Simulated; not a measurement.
## The vacancy V_N in AlN (P6_3mc) at charge +1

One charge state (+1) of a vacancy in AlN (P6_3mc), run in a cell of 72 host atoms with 1 N taken out.

Main program and level: unnamed code; plane-wave PAW DFT, r2SCAN; relaxation and single points of a defect supercell at fixed charge in a uniform background.

## (1) Starting point

The cell holds 71 atoms: 36 Al and 35 N. Cell: a = 9.180 Å, b = 9.180 Å, c = 9.807 Å, α = 90.0°, β = 90.0°, γ = 120.0°. It derives from AlN (space group P6_3mc). Nearest the centre at fractional (0.556, 0.444, 0.440): Al57 at 1.86 Å, Al26 at 1.86 Å, Al34 at 1.86 Å, Al33 at 1.87 Å, N63 at 3.02 Å, N32 at 3.02 Å, N39 at 3.02 Å, N28 at 3.02 Å. The cell carries charge +1.

Structure file:

```xyz
71
Lattice="9.1798 0.0000 0.0000 -4.5899 7.9499 0.0000 0.0000 0.0000 9.8071" Properties=species:S:1:pos:R:3 pbc="T T T"
Al    1.5300    0.8833    2.4479
Al    0.0000    1.7666    4.8997
N     1.5300    0.8833    4.3190
N     0.0000    1.7666    1.8673
Al    1.5300    0.8833    7.3514
Al    0.0000    1.7666    9.8032
N     1.5300    0.8833    9.2226
N     0.0000    1.7666    6.7708
Al    0.0000    3.5333    2.4479
Al   -1.5300    4.4166    4.8997
N     0.0000    3.5333    4.3190
N    -1.5300    4.4166    1.8673
Al    0.0000    3.5333    7.3514
Al   -1.5300    4.4166    9.8032
N     0.0000    3.5333    9.2226
N    -1.5300    4.4166    6.7708
Al   -1.5300    6.1833    2.4479
Al   -3.0599    7.0666    4.8997
N    -1.5300    6.1833    4.3190
N    -3.0599    7.0666    1.8673
Al   -1.5300    6.1833    7.3514
Al   -3.0599    7.0666    9.8032
N    -1.5300    6.1833    9.2226
N    -3.0599    7.0666    6.7708
Al    4.5899    0.8833    2.4479
Al    3.0599    1.7666    4.8997
N     4.5899    0.8833    4.3190
N     3.0599    1.7666    1.8673
Al    4.5899    0.8833    7.3514
Al    3.0599    1.7666    9.8032
N     4.5899    0.8833    9.2226
N     3.0599    1.7666    6.7708
Al    3.0599    3.5333    2.4479
Al    1.5300    4.4166    4.8997
N     1.5300    4.4166    1.8673
Al    3.0599    3.5333    7.3514
Al    1.5300    4.4166    9.8032
N     3.0599    3.5333    9.2226
N     1.5300    4.4166    6.7708
Al    1.5300    6.1833    2.4479
Al    0.0000    7.0666    4.8997
N     1.5300    6.1833    4.3190
N     0.0000    7.0666    1.8673
Al    1.5300    6.1833    7.3514
Al    0.0000    7.0666    9.8032
N     1.5300    6.1833    9.2226
N     0.0000    7.0666    6.7708
Al    7.6498    0.8833    2.4479
Al    6.1198    1.7666    4.8997
N     7.6498    0.8833    4.3190
N     6.1198    1.7666    1.8673
Al    7.6498    0.8833    7.3514
Al    6.1198    1.7666    9.8032
N     7.6498    0.8833    9.2226
N     6.1198    1.7666    6.7708
Al    6.1198    3.5333    2.4479
Al    4.5899    4.4166    4.8997
N     6.1198    3.5333    4.3190
N     4.5899    4.4166    1.8673
Al    6.1198    3.5333    7.3514
Al    4.5899    4.4166    9.8032
N     6.1198    3.5333    9.2226
N     4.5899    4.4166    6.7708
Al    4.5899    6.1833    2.4479
Al    3.0599    7.0666    4.8997
N     4.5899    6.1833    4.3190
N     3.0599    7.0666    1.8673
Al    4.5899    6.1833    7.3514
Al    3.0599    7.0666    9.8032
N     4.5899    6.1833    9.2226
N     3.0599    7.0666    6.7708
```

Screening for the image-charge correction: ε∞ = (4.49, 4.49, 4.72), ε0 = (8.15, 8.15, 9.65), computed on the host (DFPT, PBEsol, on the r2SCAN cell), and a cell off the functional's own equilibrium shifts the ionic part.

The relaxed host is scaled by −1.5 % along all axes; the dielectric constants are those of the unstrained host.

The cell's shortest repeat is 9.2 Å.

## (2) Geometry, r2SCAN

Random displacements of about 0.05 Å break the site symmetry at the start, so that the relaxation can reach a distorted minimum if there is one. Forces are taken at one point at (¼, ¼, ¼). The cell holds 1 electron fewer than the neutral one, with a uniform background that keeps it neutral on the whole.

File qp1.relax/input.yaml:

```yaml
crystal:
  lattice:
    - [3.05992402, 3.0e-08, 0.0]
    - [-1.52996203, 2.64997192, 0.0]
    - [0.0, 0.0, 4.90356528]
  atoms:
    - { symbol: Al, position: [0.66666667, 0.33333333, 0.49920333] }
    - { symbol: Al, position: [0.33333333, 0.66666667, 0.99920333] }
    - { symbol: "N", position: [0.66666667, 0.33333333, 0.88079667] }
    - { symbol: "N", position: [0.33333333, 0.66666667, 0.38079667] }
  supercell: [3, 3, 2]
  defects: [{ vacancy: 34 }]
total_charge: 1
basis:
  ecutwfc: 500
  xc_grid: 2
hamiltonian:
  xc: r2scan
  pseudopotentials: { kind: paw, paw: { folder: soft_1 } }
kpoints:
  mp_grid: { grid: [1, 1, 1], shift: [0.25, 0.25, 0.25] }
scf:
  occupations: { method: fixed }
  max_iter: 100
output:
  forces: true
  charged_corrections: { epsilon: [4.49, 4.49, 4.72], static_epsilon: [8.15, 8.15, 9.65] }
relax:
  f_tol: 0.02
  max_steps: 80
  random_displacement: { amplitude: 0.05, seed: 3557 }
checkpoint:
  write: "../qp1.relax.run"
  compress: false
  write_wavefunctions: true
  write_every: 100000
```

Command:

```
$ dft run input.yaml --threads 4 --pin off --max-ram 7536MiB --backend cpu --events-out ev --progress --plain --runs-dir out
```

Numbers of over 12 decimals in the logs are rounded to 6 here.

The log of the run:

```text
[... repeated set-up lines and file paths are left out, and long positions are rounded to six places ...]
Engine: dft, aarch64-unknown-linux-gnu
Pseudopotentials: kind: paw
Pseudopotential: Al, paw, valence charge 3, recommended cutoff 500 eV (meta_gga), soft_1/Al.paw
Pseudopotential: N, paw, valence charge 5, recommended cutoff 500 eV (meta_gga), soft_1/N.paw
Functional definition: r2SCAN
  parameter k0 = 0.174
  parameter k1 = 0.065
  parameter a1 = 4.9479
  exchange = r2scan_x(k0 = k0, k1 = k1, a1 = a1)
  correlation = r2scan_c
Crystal: 71 atoms, lattice volume = 715.709 Å³
Basis set: ecut = 500 eV, 18143 PW (Γ), exchange–correlation on 144×144×144 points (8 copies of the dense FFT grid, shifted against one another)
Bands: 212, of which v1, the nominal top of the filled ones, is band 141 counted from 1 (140 counted from 0)
Symmetry: 1 space group operations
k-points: 1
Non-local potential: Al, projectors of the file, l = 0: 2, l = 1: 2, l = 2: 1
Non-local potential: N, projectors of the file, l = 0: 2, l = 1: 2, l = 2: 1
PAW form: soft (Blöchl's): semilocal exchange-correlation on the pseudo side does not see the compensation charge
PAW frozen core: Al, regenerated for the run's functional (the file was generated under x = pbe(κ = 0.804, μ = 0.219515), c = pbe(β = 0.066725))
PAW frozen core: N, regenerated for the run's functional (the file was generated under x = pbe(κ = 0.804, μ = 0.219515), c = pbe(β = 0.066725))
PAW one-centre angular grid: Al, 302 points (default); XC on 160 Gauss nodes
PAW one-centre angular grid: N, 302 points (default); XC on 160 Gauss nodes
Initial density: superposition of atomic densities (chi_scale 0.1, normalization cell, long waves kept (reshape's long-wave potential 0.19 eV rms))
Initial wavefunctions: pseudopotential atomic-orbital guess
Functional: x = r2scan, c = r2scan; τ floored in thin density (d = 2e-4 eV/Å³)
SCF iter   1: F=—  HF=-33085.231246 eV  |F-HF|=—  |Δ(HF+E_count)|=         —  Δρ=1.45e-1  dr2=1.82e2  dr2_τ=2.12e1  ethr=3.10e-3  ⟨swp⟩=5.0  Hψ=728  notcnv=0  defer=68
preconditioner: auto → Resta (q_TF=auto, 2.336 Å⁻¹)  ε∞=3.2  [insulator: Δε(μ)=4.226 eV  Ē_g=15.548 eV  n_scr=144 (ndim 8)  ℏωp=23.3 eV  f_vac=0.000  ε∞_Penn≈3.2]
SCF iter   2: F=—  HF=-33039.340487 eV  |F-HF|=—  |Δ(HF+E_count)|=    4.59e1  Δρ=4.81e-2  dr2=1.15e1  dr2_τ=4.00e0  ethr=3.10e-3  ⟨swp⟩=3.0  Hψ=373  notcnv=0  defer=68
SCF iter   3: F=—  HF=-33043.033995 eV  |F-HF|=—  |Δ(HF+E_count)|=    3.69e0  Δρ=2.48e-2  dr2=2.75e0  dr2_τ=1.52e-1  ethr=3.10e-3  ⟨swp⟩=3.0  Hψ=339  notcnv=0  defer=68
SCF iter   4: F=—  HF=-33043.381361 eV  |F-HF|=—  |Δ(HF+E_count)|=   3.47e-1  Δρ=2.30e-3  dr2=3.06e-2  dr2_τ=4.17e-3  ethr=9.75e-4  ⟨swp⟩=3.0  Hψ=293  notcnv=0  defer=68
SCF iter   5: F=—  HF=-33043.380996 eV  |F-HF|=—  |Δ(HF+E_count)|=   3.65e-4  Δρ=9.84e-4  dr2=6.46e-3  dr2_τ=1.13e-3  ethr=1.08e-5  ⟨swp⟩=2.0  Hψ=291  notcnv=0  defer=69
SCF iter   6: F=—  HF=-33043.380029 eV  |F-HF|=—  |Δ(HF+E_count)|=   9.67e-4  Δρ=2.10e-4  dr2=3.65e-4  dr2_τ=1.91e-5  ethr=2.29e-6  ⟨swp⟩=3.0  Hψ=290  notcnv=0  defer=69
SCF iter   7: F=—  HF=-33043.380088 eV  |F-HF|=—  |Δ(HF+E_count)|=   5.93e-5  Δρ=5.68e-5  dr2=1.98e-5  dr2_τ=2.72e-6  ethr=1.30e-7  ⟨swp⟩=2.0  Hψ=290  notcnv=0  defer=69
SCF iter   8: F=-33043.380086 eV  HF=-33043.380088 eV  |F-HF|=1.58e-6  |Δ(HF+E_count)|=   1.39e-7  Δρ=2.31e-5  dr2=3.57e-6  dr2_τ=5.05e-7  ethr=3.55e-9  ⟨swp⟩=3.0  Hψ=498  notcnv=0
SCF 1 converged in 8 iterations: F = -33043.380086 eV  dr2 = 3.57e-6
  greatest PAW one-centre occupation: 0.805 electrons in one spin orbital (limit 2), on the N atom at site 38 (counted from 0), in its partial waves of l = 0
relax step   1: F+E_penalty+E_count = -33043.38008631 eV  Δ(F+E_penalty+E_count) = +0.000e0 eV  max|allowed force component| = 1.939e0 eV/Å  Δτ_max = 0.0000 Å  (8 SCF iters, dr2 threshold 1.00e-5 eV, accepted)
[... the SCF cycles and remarks between the steps are left out from here to the last step ...]
relax step   2: F+E_penalty+E_count = -33044.69770866 eV  Δ(F+E_penalty+E_count) = -1.318e0 eV  max|allowed force component| = 1.083e0 eV/Å  Δτ_max = 0.0721 Å  (6 SCF iters, dr2 threshold 1.00e-4 eV, accepted)
relax step   3: F+E_penalty+E_count = -33045.20525064 eV  Δ(F+E_penalty+E_count) = -5.075e-1 eV  max|allowed force component| = 1.738e-1 eV/Å  Δτ_max = 0.0415 Å  (5 SCF iters, dr2 threshold 7.33e-5 eV, accepted)
relax step   4: F+E_penalty+E_count = -33045.20922041 eV  Δ(F+E_penalty+E_count) = -3.970e-3 eV  max|allowed force component| = 2.856e-2 eV/Å  Δτ_max = 0.0197 Å  (5 SCF iters, dr2 threshold 1.89e-6 eV, accepted)
SCF iter   1: F=—  HF=-33045.209731 eV  |F-HF|=—  |Δ(HF+E_count)|=         —  Δρ=1.49e-4  dr2=1.99e-4  dr2_τ=5.24e-4  ethr=7.03e-7  ⟨swp⟩=4.0  Hψ=412  notcnv=0  defer=69
SCF iter   2: F=—  HF=-33045.209677 eV  |F-HF|=—  |Δ(HF+E_count)|=   5.40e-5  Δρ=7.76e-5  dr2=4.89e-5  dr2_τ=1.37e-6  ethr=7.06e-8  ⟨swp⟩=2.0  Hψ=344  notcnv=0  defer=66
SCF iter   3: F=—  HF=-33045.209613 eV  |F-HF|=—  |Δ(HF+E_count)|=   6.44e-5  Δρ=2.47e-5  dr2=3.47e-6  dr2_τ=8.17e-7  ethr=1.73e-8  ⟨swp⟩=2.0  Hψ=252  notcnv=0  defer=66
SCF iter   4: F=—  HF=-33045.209613 eV  |F-HF|=—  |Δ(HF+E_count)|=   8.32e-8  Δρ=6.83e-6  dr2=2.37e-7  dr2_τ=1.58e-8  ethr=1.23e-9  ⟨swp⟩=2.0  Hψ=285  notcnv=0  defer=66
SCF iter   5: F=-33045.209613 eV  HF=-33045.209613 eV  |F-HF|=4.95e-9  |Δ(HF+E_count)|=   1.16e-7  Δρ=1.63e-6  dr2=1.84e-8  dr2_τ=2.68e-9  ethr=3.55e-11  ⟨swp⟩=4.0  Hψ=499  notcnv=0
SCF 5 converged in 5 iterations: F = -33045.209613 eV  dr2 = 1.84e-8
relax step   5: F+E_penalty+E_count = -33045.20961266 eV  Δ(F+E_penalty+E_count) = -3.923e-4 eV  max|allowed force component| = 1.129e-2 eV/Å  Δτ_max = 0.0038 Å  (5 SCF iters, accepted)
NSCF: frozen V_eff on 1 k-points
the band table was solved once a step of the walk had ended and its energy, with any forces and stress, was formed, with the checks that follow a solve (1182 applications of the Hamiltonian). They found nothing against the state; [...]
iter 1 solved again at ethr=6.51e-12 eV; its pass at ethr=3.10e-3 eV (dr2=1.84e-8 eV) is discarded
SCF iter   1: F=—  HF=-33045.209613 eV  |F-HF|=—  |Δ(HF+E_count)|=         —  Δρ=1.63e-6  dr2=1.84e-8  dr2_τ=2.67e-9  ethr=6.51e-12  ⟨swp⟩=1.0  Hψ=589  notcnv=0
SCF iter   2: F=-33045.209613 eV  HF=-33045.209613 eV  |F-HF|=1.69e-9  |Δ(HF+E_count)|=  4.80e-10  Δρ=6.89e-7  dr2=3.43e-9  dr2_τ=3.63e-10  ethr=6.51e-12  ⟨swp⟩=3.0  Hψ=463  notcnv=0
SCF 6 converged in 2 iterations: F = -33045.209613 eV  dr2 = 3.43e-9
NSCF: frozen V_eff on 1 k-points
the band table was solved once a step of the walk had ended and its energy, with any forces and stress, was formed, with the checks that follow a solve (772 applications of the Hamiltonian). They found nothing against the state; [...]
SCF converged after 2 iterations
Free energy (F): -33045.209613 eV
Harris-Foulkes:  -33045.209613 eV  (|F-HF|=1.69e-9)
Internal energy: -33045.209613 eV  (E = F + TS)
E sigma→0 (E₀):  -33045.209613 eV
Fermi energy:    7.571740 eV
--- Per-component energies (eV) ---
  E_band       = 492.518638
  E_kinetic    = 5597.181074
  E_local      = -7472.640683  (includes V_loc(G=0)·N_el)
  E_nonlocal   = 1547.772882
  E_hartree    = 2822.745695
  E_xc         = -3416.463074
  E_vxc        = -4170.973588  (∫ρ·V_xc dr)
  E_paw        = -21659.097244  (= ΣΔE_a)
  E_vpaw       = -875.454411  (= ΣTr[D̂ρ^β])
  E_aug_tail   = 0.000571  (compensation charges beyond the density's cutoff)
  E_vtau       = 221.141475  (kinetic-family band-sum trace: ∫τ·v_τ [+ j·A + Jᵃ·Aᵃ] dr)
  E_ewald      = -10461.510174
  E_core_change = -3.198660  (= ΣΔE_core)
  E_smearing   = -0.000000  (= −TS)
  E_closure    = 0.000000  (closes the sum)
  E_deformation_potential = 17.888082  (in the stress; not in F)
  Σ components = -33045.209613   (vs F -33045.209613, Δ=0.00e0)
--- Forces (eV/Å), atoms counted from 1 ---
  atom   1  Al     0.00071128     0.00244845    -0.00322323
  atom   2  Al     0.00092832    -0.00050445     0.00167274
  [... 23 atoms left out ...]
  atom  26  Al     0.00349233    -0.00747386     0.00805951
  [... 1 atom left out ...]
  atom  28  N      0.00090546    -0.00413076     0.00063428
  [... 3 atoms left out ...]
  atom  32  N     -0.00242796     0.00369150    -0.00704446
  atom  33  Al    -0.00011056    -0.00123044     0.01170545
  atom  34  Al     0.00037066    -0.00130842     0.00548277
  atom  35  N     -0.00223827     0.00291410    -0.00219821
  [... 3 atoms left out ...]
  atom  39  N      0.00172441    -0.00297751    -0.00128222
  [... 17 atoms left out ...]
  atom  57  Al     0.00807662    -0.00056078     0.00471051
  [... 1 atom left out ...]
  atom  59  N      0.00304704     0.00166530    -0.00189934
  [... 3 atoms left out ...]
  atom  63  N     -0.00350182    -0.00177807    -0.00388192
  [... 8 atoms left out ...]
  max |Σ_I F_I| component: 1.86e-1 eV/Å
--- Charged-cell corrections in eV (Makov–Payne, q = +1.000 e, ε = [8.150, 8.150, 9.650]) ---
  F (periodic)     = -33045.209613  (uncorrected; the corrections below are reported, never added to it)
  E_corr1          = +0.266779  (monopole, q²α_M/2ε̄L, of the cell on which ε is isotropic)
  F Makov-Payne    = -33044.942833  (F + E_corr1; no measured alignment; for a localised charge, not one spread in a band: unchecked)
  no potential alignment in this run, which stands beside a crystal: run the host's input off dft write-host-input, and read the two finished runs by dft place-levels (neither reads a slab, a wire or a sheet, whose cell leaves a vacuum)
--- Band table (eV) ---
  k-point 0: bands = ["-8.5712", "-8.2445", "-8.2368", "-8.0983", [... 204 left out ...] "18.4355", "18.4485", "18.4705", "18.4991"]
--- Relaxed structure (5 steps of the walk, 5 accepted, 0 SCFs on fresh bases) ---
  F+E_penalty+E_count = -33045.20961266 eV   max|allowed force component| = 1.129e-2 eV/Å
  atoms:
    - { symbol: Al, position: [0.222196, 0.111067, 0.249376] }
    - { symbol: Al, position: [0.111640, 0.222017, 0.500319] }
    [... 23 atoms left out ...]
    - { symbol: Al, position: [0.444437, 0.220173, 0.499315] }
    [... 1 atom left out ...]
    - { symbol: N, position: [0.446122, 0.223074, 0.193204] }
    [... 3 atoms left out ...]
    - { symbol: N, position: [0.446864, 0.224579, 0.688484] }
    - { symbol: Al, position: [0.556877, 0.445051, 0.244419] }
    - { symbol: Al, position: [0.444471, 0.557532, 0.499694] }
    - { symbol: N, position: [0.446136, 0.555784, 0.192850] }
    [... 3 atoms left out ...]
    - { symbol: N, position: [0.446851, 0.555170, 0.688779] }
    [... 17 atoms left out ...]
    - { symbol: Al, position: [0.781819, 0.557538, 0.499341] }
    [... 1 atom left out ...]
    - { symbol: N, position: [0.778865, 0.555846, 0.193254] }
    [... 3 atoms left out ...]
    - { symbol: N, position: [0.777415, 0.555090, 0.688523] }
    [... 8 atoms left out ...]
```

Run time: 65 s. Hardware: 4 threads of Arm Neoverse V1, shared host; peak memory 1.5 GiB; 4.1 min of CPU time.

The steps of the relaxation:

| step | energy less that of the first step (eV) | largest force component (eV/Å) |
| --- | --- | --- |
| 1 | 0.0000 | 1.9388 |
| 2 | -1.3176 | 1.0832 |
| 3 | -1.8252 | 0.1738 |
| 4 | -1.8291 | 0.0286 |
| 5 | -1.8295 | 0.0113 |

The atoms that moved most (Å, from the sites as typed, ahead of the random displacement, the mean shift of all atoms taken out):

| atom | dx | dy | dz | length |
| --- | --- | --- | --- | --- |
| Al33 | -0.001 | 0.000 | -0.050 | 0.050 |
| N59 | -0.002 | -0.002 | 0.029 | 0.029 |
| N28 | 0.001 | 0.002 | 0.028 | 0.028 |
| N35 | 0.004 | -0.003 | 0.025 | 0.025 |
| N32 | 0.001 | 0.014 | -0.018 | 0.023 |
| N63 | -0.012 | -0.008 | -0.018 | 0.023 |
| Al34 | -0.019 | 0.011 | 0.002 | 0.022 |
| N39 | 0.014 | -0.008 | -0.015 | 0.022 |

The largest force component ends at 0.0113 eV/Å, within the tolerance of 0.02 eV/Å. The energy fell by 1.83 eV, counted from the randomly displaced start.

The atoms nearest to the centre after the run:

| atom | distance (Å) |
| --- | --- |
| Al26 | 1.874 |
| Al34 | 1.875 |
| Al57 | 1.889 |
| Al33 | 1.922 |
| N35 | 2.996 |
| N28 | 2.996 |
| N32 | 2.996 |
| N39 | 2.996 |
| N59 | 3.004 |
| N63 | 3.005 |
| N11 | 3.039 |
| N3 | 3.041 |
| N42 | 3.048 |
| N27 | 3.049 |
| Al36 | 3.049 |

(Continued in part 2 of 2.)

[Logs are printed without paths, hosts, clocks, repeated set-up lines and the standing remarks that a program may print on its own settings, such as how far it seeks lower states.]

[Hosts, paths, dates, database ids (printed as entryN), source tags and the programs' standing remarks are cut or masked in the printed files.]

[A defect's name tells the site on which it was built; relaxed atoms can leave that site.]

[For some hosts the program warned that the k-mesh of the response run may be too coarse for force constants and the static dielectric constant; such warnings are not shown here.]
